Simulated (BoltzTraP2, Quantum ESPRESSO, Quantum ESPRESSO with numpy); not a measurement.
**ZnSe (Stilleite): polar coupling, polarons and model mobilities**

Wanted: Fröhlich constants, polaron energies and a first estimate of mobilities in ZnSe (Stilleite).

Calculated with Quantum ESPRESSO 7.5; DFT LDA, scalar-relativistic, plane waves, PseudoDojo norm-conserving pseudopotentials.

Experimental background.

For ZnSe, zincblende (pure ZnSe, earlier work), “Phonon-based partition of (ZnSe-like) semiconductor mixed crystals on approach to their pressure-induced structural transition” (2020, arxiv:2008.07187) quotes earlier work: Raman mode (TO) about 207 cm⁻¹ [Literature Raman frequency quoted as a normalising parameter in the cross-section model].

Most raw output is cut from this account.

## Step 1: The structure

It takes space group F-43m (No. 216, cubic). Conventional cell: a = 5.668 Å, b = 5.668 Å, c = 5.668 Å, α = 90.00°, β = 90.00°, γ = 90.00°. Nearest to Zn lie 4 Se at 2.45 Å. Nearest to Se lie 4 Zn at 2.45 Å. Farther neighbours and most contacts between anions are not listed.

## Step 2: Ground state

The self-consistent density of the unstrained cell, on which its band runs build.

scf.in

```
&control
   calculation = 'scf'
   prefix = 'x'
   outdir = './tmp'
   pseudo_dir = './pseudo'
   tprnfor = .true.
   tstress = .true.
/
&system
   ibrav = 0
   nat = 2
   ntyp = 2
   ecutwfc = 86.0
   occupations = 'fixed'
   nbnd = 20
/
&electrons
   conv_thr = 1.0d-12
   mixing_beta = 0.7
   electron_maxstep = 100
/
ATOMIC_SPECIES
 Zn     65.3800  Zn.upf
 Se     78.9710  Se.upf
CELL_PARAMETERS angstrom
     0.000000000    2.833800000    2.833800000
     2.833800000    0.000000000    2.833800000
     2.833800000    2.833800000    0.000000000
ATOMIC_POSITIONS crystal
 Zn     0.000000000   0.000000000   0.000000000
 Se     0.750000000   0.750000000   0.750000000
K_POINTS automatic
 8 8 8 0 0 0
```

The run is started by

```sh
OMP_NUM_THREADS=1 mpirun -n 8 pw.x -nk 8 -in scf.in > scf.out
```

The job ended after 8 s (8 MPI ranks of Arm Neoverse V1, shared host; peak memory 0.08 GiB).

Numbers from this step:

```yaml
free_energy: -8983.8662 eV
energy_per_atom: -4491.9331 eV
volume_per_atom: 22.76 Å³
pressure: -3.505 GPa
gap_on_the_ground_state_mesh: 1.030 eV
```

At this level the gap is 1.03 eV on the k-mesh of the self-consistent run, which can miss the band edges.

## Step 3: Effective masses

Central differences along 13 directions give the curvature at each extremum. Two step lengths are used, which the caption names.

bands.in

```
&control
  verbosity = 'high'
   calculation = 'bands'
   prefix = 'x'
   outdir = './tmp'
   pseudo_dir = './pseudo'
/
&system
  nbnd = 26
   ibrav = 0
   nat = 2
   ntyp = 2
   ecutwfc = 86.0
   occupations = 'fixed'
/
&electrons
  diago_full_acc = .true.
  diago_thr_init = 1.0d-9
   conv_thr = 1.0d-12
   mixing_beta = 0.7
   electron_maxstep = 100
/
ATOMIC_SPECIES
 Zn     65.3800  Zn.upf
 Se     78.9710  Se.upf
CELL_PARAMETERS angstrom
     0.000000000    2.833800000    2.833800000
     2.833800000    0.000000000    2.833800000
     2.833800000    2.833800000    0.000000000
ATOMIC_POSITIONS crystal
 Zn     0.000000000   0.000000000   0.000000000
 Se     0.750000000   0.750000000   0.750000000
K_POINTS crystal
 106
   0.000000000  0.000000000  0.000000000 1
   0.000000000  0.003608106  0.003608106 1
   0.003608106  0.000000000  0.003608106 1
   0.003608106  0.003608106  0.000000000 1
   0.002551316  0.002551316  0.005102633 1
  -0.002551316  0.002551316  0.000000000 1
   0.002551316  0.005102633  0.002551316 1
  -0.002551316  0.000000000  0.002551316 1
      [... 98 more points cut here ...]
```

The run is started by

```sh
OMP_NUM_THREADS=1 mpirun -n 8 pw.x -nk 8 -in bands.in > bands.out
```

Wall time 15 s (8 MPI ranks); peak memory 0.09 GiB.

Numbers from this step:

* gap: 1.030 eV
* least direct gap at the extrema: 1.030 eV

Principal masses from central differences at 0.008 and 0.03 1/Å; none where several bands meet, where no mass tensor could be fitted or where the gap at the point is too small for a parabola; 0.04 and 0.08 1/Å away from Γ, where the plane-wave count jumps with k. Band extrema:

```
      band  point  k1  k2  k3  valleys in the zone  degeneracy  E - E_VBM (eV)  direct gap there (eV)  m1 (m_e)  m2 (m_e)  m3 (m_e)  DOS mass of one valley (m_e)  conductivity mass (m_e)  non-parabolicity (1/eV)
conduction      Γ   0   0   0                    1           1            1.03                   1.03    0.0784    0.0784    0.0784                        0.0784                   0.0784                     0.98
   valence      Γ   0   0   0                    1           3               0                   1.03         -         -         -                             -                        -                        -
```

The refined gap is 1.030 eV, within a few meV of the value on the ground-state mesh. The valence top is threefold here, which spin–orbit coupling would split.

## Step 4: Deformation potentials

Levels of different cells share no zero. Differences between bands need none; single edges are taken against the potential at the nuclei and a deep semicore band.

This step: DFT LDA, scalar-relativistic, plane waves, PseudoDojo norm-conserving pseudopotentials (Quantum ESPRESSO with numpy post-processing).

This step gave:

```yaml
bulk_modulus: 57 GPa
conduction_volume_potential: -6.286 eV, from the deepest semicore band
valence_volume_potential: -2.308 eV, from the deepest semicore band
c11: 85.6 GPa
c12: 42.5 GPa
c44: 41.1 GPa
shear_deformation_potential_b: -1.241 eV (Bir-Pikus, valence band at Γ)
shear_deformation_potential_d: -3.143 eV (Bir-Pikus, valence band at Γ)
effective_acoustic_potentials: 6.29, 5 eV, electrons and holes, as the scattering model takes them: the volume part, with a shear part where a uniaxial potential or b and d were obtained; below cubic symmetry the r.m.s. over the strain directions that were run, each counted once
volume_deformation_potential_of_the_gap: -3.978 eV, dE_gap/dlnV
pressure_coefficient_of_the_gap: 69.8 meV/GPa
```

Central differences at +-0.01; hydro per unit volume strain; trig: xy = yz = xz; mean over a degenerate set; potential at the nuclei: smooth potential under a Gaussian of 0.2 Å, mean over atoms; neither reference gives absolute potentials. Deformation, by row:

```
strain        band  point  kx (Å⁻¹)  ky (Å⁻¹)  kz (Å⁻¹)  dE/d(strain), from the electrostatic potential at the nuclei (eV)  the same from the deepest semicore band (eV)  lowest branch less the mean (eV)  highest branch less the mean (eV)
 hydro  conduction      Γ         0         0         0                                                             -6.153                                        -6.286                                 -                                  -
 hydro     valence      Γ         0         0         0                                                             -2.175                                        -2.308                                 0                                  0
    zz  conduction      Γ         0         0         0                                                             -6.153                                        -6.286                                 -                                  -
    zz     valence      Γ         0         0         0                                                             -2.174                                        -2.307                            -2.482                              1.241
  trig  conduction      Γ         0         0         0                                                             -0.108                                        -0.106                                 -                                  -
  trig     valence      Γ         0         0         0                                                              0.028                                          0.03                            -10.89                              5.444
```

One per cent more volume, by uniform scaling, moves the gap of 1.03 eV by -40 meV.

## Step 5: Zone-centre phonons and dielectric response

Polar scattering is set by the two dielectric constants and the longitudinal optical modes, which linear response at the zone centre gives.

This step: DFT LDA, scalar-relativistic, plane waves, PseudoDojo norm-conserving pseudopotentials (Quantum ESPRESSO 7.5).

ph.in

```
phonons
&inputph
   prefix = 'x'
   outdir = './tmp'
   fildyn = 'g.dyn'
   tr2_ph = 1.0d-16
   epsil = .true.
/
0.000000000 0.000000000 0.000000000
```

scf.in is that of step 2.

The run is started by

```sh
OMP_NUM_THREADS=1 mpirun -n 8 ph.x -nk 8 -in ph.in > ph.out
```

It took 3.5 min on 8 MPI ranks; peak memory 0.28 GiB.

Numbers from this step:

* Γ frequencies: 2.76, 2.76, 2.76, 199.3, 199.3, 199.3 cm⁻¹ (negative: imaginary), no sum rule, no LO-TO term
* Γ symmetry: T_2 G_15 P_4 I+R, T_2 G_15 P_4 I+R, T_2 G_15 P_4 I+R, T_2 G_15 P_4 I+R, T_2 G_15 P_4 I+R, T_2 G_15 P_4 I+R

ε∞:

```
9.04 0.00 0.00
0.00 9.04 0.00
0.00 0.00 9.04
```

Born charge (rows field, columns displacement), before the sum rule (e), principal values of the symmetric part by kind of site:

```
atom  atoms with these values    low  middle   high   mean
 Zn1                        1   2.07    2.07   2.07   2.07
 Se2                        1  -2.13   -2.13  -2.13  -2.13
```

In full for Zn1:

```
2.07 0.00 0.00
0.00 2.07 0.00
0.00 0.00 2.07
```

Normalised displacements of the dynamical-matrix file; no sum rule. Modes at Γ, with each element's share of the kinetic energy:

```
mode  frequency (cm⁻¹)          symmetry  Zn %  Se %
   1               2.8  T_2 G_15 P_4 I+R    45    55
   2               2.8  T_2 G_15 P_4 I+R    45    55
   3               2.8  T_2 G_15 P_4 I+R    45    55
   4             199.3  T_2 G_15 P_4 I+R    55    45
   5             199.3  T_2 G_15 P_4 I+R    55    45
   6             199.3  T_2 G_15 P_4 I+R    55    45
```

Displacements in mode 4 (199.3 cm⁻¹), the largest set to 1:
```
Zn1 -0.07  1.00  0.00
Se2  0.06 -0.83  0.00
```

The sum of the Born charges reaches 0.06 e in its largest component instead of zero, a small numerical miss.

## Step 6: Modes, infrared intensities and the static constant

The dynamical matrix is diagonalised with the sum rule, and the modes' dipoles give the ionic part of the static constant.

dynmat.in

```
&input
   fildyn = 'g.dyn'
   asr = 'simple'
   fileig = 'dynmat.eig'
   lperm = .true.
/
```

The run is started by

```sh
dynmat.x -in dynmat.in > dynmat.out
```

Run time: 0.46 s. Hardware: 1 thread; peak memory 0.28 GiB.

Numbers from this step:

```yaml
frequencies: 0, 0, 0, 199.2, 199.2, 199.2 cm⁻¹
```

Unit eigenvectors of the mass-weighted matrix after the sum rule; no LO-TO term. The modes at Γ (shares of kinetic energy by element, %):

```
mode  frequency (cm⁻¹)          symmetry  Zn %  Se %
   1               0.0  T_2 G_15 P_4 I+R    45    55
   2               0.0  T_2 G_15 P_4 I+R    45    55
   3               0.0  T_2 G_15 P_4 I+R    45    55
   4             199.2  T_2 G_15 P_4 I+R    55    45
   5             199.2  T_2 G_15 P_4 I+R    55    45
   6             199.2  T_2 G_15 P_4 I+R    55    45
```

Each mode apart, no LO-TO term. Infrared lines, with heights relative to the strongest:

```
position (cm⁻¹)  lines merged             label  IR intensity, relative
            199             3  T_2 G_15 P_4 I+R                     100
```

ε₀ (ions relaxed, fixed cell):

```
12.40  0.00  0.00
 0.00 12.40  0.00
 0.00  0.00 12.40
```

The highest mode in this list at Γ, 199.2 cm⁻¹, has its largest share on Zn (55 % of the kinetic energy). The infrared spectrum is led by the line at 199 cm⁻¹ (T_2 G_15 P_4 I+R).

## Step 7: Zone-centre modes with the field of longitudinal waves

dynmat.in

```
&input
   fildyn = 'g.dyn'
   asr = 'simple'
   fileig = 'dynmat.eig'
   q(1) = 1.0
   q(2) = 0.0
   q(3) = 0.0
/
```

The run is started by

```sh
dynmat.x -in dynmat.in > dynmat.out
```

Run time: 0.46 s. Hardware: 1 thread; peak memory 0.28 GiB.

This step gave:

```
frequencies : 0, 0, 0, 199.2, 199.2, 233.4 cm⁻¹
```

## Step 8: Models fed with these numbers

The masses and dielectric data now enter closed formulas: Feynman's polaron for polar coupling, and, with the potentials and the stiffness, relaxation times for acoustic, polar and impurity scattering.

This step: DFT LDA, scalar-relativistic, plane waves, PseudoDojo norm-conserving pseudopotentials (Quantum ESPRESSO with numpy post-processing).

Numbers from this step:

```yaml
electron_hydrogenic_level: 6.94 meV, effective-mass donor or acceptor, conductivity mass and static constant
electron_bohr_radius: 83.6 Å
hole_hydrogenic_level: 56.6 meV, effective-mass donor or acceptor, conductivity mass and static constant
hole_bohr_radius: 10.3 Å
froehlich_estimate_of_the_gap_shift: -23 meV, zero-point, weak-coupling estimate
wannier_exciton_binding: 11.6, 6.18 meV, with eps_inf and with eps_static
```

Parabolic valleys; elastic rates added, polar scattering with in-scattering (Rode's ladder). Electrons at 300 K, model:

```
n = N_ionised (cm^-3)  mobility (cm²/Vs)  |S| (uV/K)  conductivity (S/cm)  power factor (uW/cm K²)
              1.00e15               2820         740                0.451                    0.247
              1.00e16               2660         548                 4.25                     1.28
              1.00e17               2200         367                 35.2                     4.76
              1.00e18               1760         199                  282                     11.2
              1.00e19               1640          67                 2620                     11.7
              1.00e20               1460          16                23500                     6.33
```

Parabolic valleys; elastic rates added, polar scattering with in-scattering (Rode's ladder). Holes at 300 K, model:

```
n = N_ionised (cm^-3)  mobility (cm²/Vs)  |S| (uV/K)  conductivity (S/cm)  power factor (uW/cm K²)
              1.00e15                 86        1143               0.0138                    0.018
              1.00e16               85.3         946                0.137                    0.122
              1.00e17               81.4         752                  1.3                    0.737
              1.00e18                 69         567                 11.1                     3.56
              1.00e19               52.9         385                 84.7                     12.6
              1.00e20               45.6         193                  730                     27.3
```

Isotropic Froehlich model, one effective LO mode; binding, v, w, mass and radius near 0 K, while the mobility takes v and w at 300 K. Polarons, by row:

```
 carrier  Froehlich alpha  alpha hw (meV)  Feynman binding energy (meV)     v     w  model mass v²/w² (band masses)  radius (Å)  Hellwarth mobility at 300 K (cm²/Vs)
electron            0.182            5.27                           5.3  2.97  2.92                            1.03         247                                  2510
    hole            0.613            17.7                            18  3.01  2.87                             1.1        39.7                                  84.8
```

300 K, model. The mobility by carriers; values in cm²/Vs:

```
carriers (cm^-3)  electron, mobility  hole, mobility
          1.0e15                2820              86
          1.0e16                2660            85.3
          1.0e17                2200            81.4
          1.0e18                1760              69
          1.0e19                1640            52.9
          1.0e20                1460            45.6
```

Models at n = N_ionised = 1e16 cm^-3; no intervalley or optical deformation scattering. The electron mobility by temperature; values in cm²/Vs:

```
temperature (K)  Hellwarth polaron  acoustic  polar optical  impurity  total
            100              14000     4.7e5          40800     46400  14600
            150               5940     2.6e5          11200     70400   7290
            200               3890     1.7e5           5680     96400   4520
            300               2510     90700           2950     1.5e5   2660
            400               1970     58900           2170     2.2e5   2020
            500               1680     42200           1820     2.8e5   1700
            700               1350     25500           1470     4.3e5   1350
```

Models at n = N_ionised = 1e16 cm^-3; no intervalley or optical deformation scattering. Table of hole mobility by temperature; values in cm²/Vs:

```
temperature (K)  Hellwarth polaron  acoustic  polar optical  impurity  total
            100                467      2400           1520     11700    718
            150                198      1310            412     19100    283
            200                130       849            208     27200    159
            300               84.8       462            108     45200   85.3
            400               67.1       300           79.2     65200   60.9
            500               57.4       215           66.2     86800   48.6
            700               46.7       130           53.5     1.3e5   35.5
```

Formulas: α = (e²/4πε₀ħ)(1/ε∞ − 1/ε₀)√(m/2ħω) with the density-of-states mass of one valley; Feynman's variational v and w at temperature (Ōsaka), with Hellwarth's mobility on the conductivity mass; acoustic rate ∝ D² kT g(E)/C; Brooks–Herring impurities; elastic rates added at each energy, and the polar term solved with its in-scattering on Rode's ladder of energies E ± ħω; hydrogenic level 13.6 eV · m/ε₀² on the conductivity mass. The relaxation-time rows were computed again from the same inputs, since a first pass had left out the in-scattering and read low.

The models took:

| Item | Value |
| --- | --- |
| masses from | DFT LDA, scalar-relativistic, plane waves, PseudoDojo norm-conserving pseudopotentials  |
| coupling from | DFT LDA, scalar-relativistic, plane waves, PseudoDojo norm-conserving pseudopotentials  |
| ε∞ | 9.036  |
| ε static | 12.4  |
| LO energy | 28.93 meV, effective (Hellwarth-Biaggio B) |
| longitudinal modulus | 101.3 GPa |
| potential reference | deepest semicore band  |
| electron DOS mass | 0.0784 m_e, one valley and band |
| electron conductivity mass | 0.0784 m_e |
| electron valleys or bands | 1  |
| electron deformation potential | 6.29 eV (0.5 at least) |
| hole DOS mass | 0.889 m_e, one valley and band |
| hole conductivity mass | 0.639 m_e |
| hole valleys or bands | 3  |
| hole deformation potential | 5 eV (0.5 at least) |

## Step 9: Results

* electron polaron: α = 0.182, binding 5.3 meV, Hellwarth mobility (polar modes) 2510 cm²/Vs at 300 K
* hole polaron: α = 0.613, binding 18 meV, Hellwarth mobility (polar modes) 84.8 cm²/Vs at 300 K
* electron mobility, model, 300 K, 1e17 cm⁻³: 2200 cm²/Vs
* hole mobility, model, 300 K, 1e17 cm⁻³: 81.4 cm²/Vs
* electron hydrogenic level: 6.94 meV, effective-mass donor or acceptor, conductivity mass and static constant
* electron bohr radius: 83.6 Å
* hole hydrogenic level: 56.6 meV, effective-mass donor or acceptor, conductivity mass and static constant
* hole bohr radius: 10.3 Å
* Fröhlich estimate of the gap shift: -23 meV, zero-point, weak-coupling estimate
* Wannier exciton binding: 11.6, 6.18 meV, with eps_inf and with eps_static

In words: The relaxation-time mobilities include in-scattering, computed again from the inputs after a first pass without it. Both carriers couple weakly to the polar modes (α under 1), and a band picture holds. The continuum model cannot tell whether a carrier traps itself on a few atoms, as holes do in many halides and oxides. Two models stand side by side: the polaron model dresses the carrier and counts polar modes alone, while the relaxation-time model keeps the bare mass and adds acoustic and impurity scattering, so their mobilities need not agree. Hellwarth's formula also reads low where kT is well under the phonon energy, by about 3kT/2ħω. For electrons at 300 K and 1e16 cm⁻³ the polar optical scattering limits the model's mobility. For holes at 300 K and 1e16 cm⁻³ the polar optical scattering limits the model's mobility. These are closed-form models on parabolic, isotropic bands, good for trends. They leave out intervalley, optical deformation and piezoelectric scattering, so where polar coupling is weak the mobilities can be several times too high, for holes up to ten times. Semilocal functionals usually give gaps that are too small, and light masses that are too light along with them. Spin–orbit coupling is left out, which can shift and split bands of the heavier elements.

Computed beside measured:

```
             quantity  measured  LDA PseudoDojo norm-conserving, Quantum ESPRESSO
Raman mode, TO (cm⁻¹)       207                                      199 (-3.8 %)
```

Measured values from arxiv:2008.07187 (2020).

Verdict: The Raman mode is off by -3.8 %: fair agreement. The grades are ours: good and fair within 3 and 7 % for the Raman mode. For Raman mode the calculation has a static lattice, without zero-point motion or thermal motion.

[Launcher and loader lines and one remark on files are left out of these logs.]

[Logs are printed without paths, hosts, clocks, repeated set-up lines and the standing remarks that a program may print on its own settings, such as how far it seeks lower states.]

[Hosts, paths, dates, database ids (printed as entryN), source tags and the programs' standing remarks are cut or masked in the printed files.]
